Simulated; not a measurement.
Records of electronic-structure calculations.

### Polarisability and absorbance of two-dimensional CrTe2 (model structure)

The cell holds 3 atoms: 2 Te and 1 Cr. Cell: a = 3.702 Å, b = 3.702 Å, c = 18.310 Å, α = 90.0°, β = 90.0°, γ = 120.0°. All Se replaced by Te in a single layer of CrSe2. Vacuum lies along c.

```yaml
method: DFT, PBE, plane-wave PAW, default files, scalar-relativistic, independent-particle optical response without local fields (and 2 further levels or steps)
program: unnamed code
settings_of_one_run: response mesh 21×21×1, line width 0.05 eV, carrier damping 0.1 eV, cutoff 420 eV, Fermi-Dirac occupations, smearing width 0.05 eV, geometry relaxed, collinear spin, starting moments 0 0 3 μB
cost: 3 runs, 38 s in all on 4 threads of AMD EPYC 9R45, shared host (the runs of this entry)
notes: The run is spin-polarised, with a total moment of 2.43 μB a cell (absolute 3.39). Values taken over the cell’s volume include its vacuum. The program’s warnings: optics band completion, optics on partly filled bands and stability check not made. The Fermi-Dirac width of 0.05 eV acts as an electron temperature of 580 K in the carriers’ term. The carriers’ damping of 0.1 eV is typed, not computed; it shapes the response at the lowest energies. Spin-orbit coupling is left out although heavy atoms are present. The magnetic state comes from one start and need not be the lowest.
gap_on_the_path: 0 eV
strongest_absorbance_peak: 6.85 eV
peak_absorbance: 16.1 %
```

At this level (PBE, independent particles) the CrTe2 sheet is metallic or nearly so and absorbs 13.4 % of green light at normal incidence. In the base run the highest peak of the absorbance, the carriers’ rise at the lowest energies apart, is 16.1 % of normally incident light, at 6.85 eV (E ∥ x, up to 10 eV).

[Logs are printed without paths, hosts, clocks, repeated set-up lines and the standing remarks that a program may print on its own settings, such as how far it seeks lower states.]

[Hosts, paths, dates, database ids (printed as entryN), source tags and the programs' standing remarks are cut or masked in the printed files.]
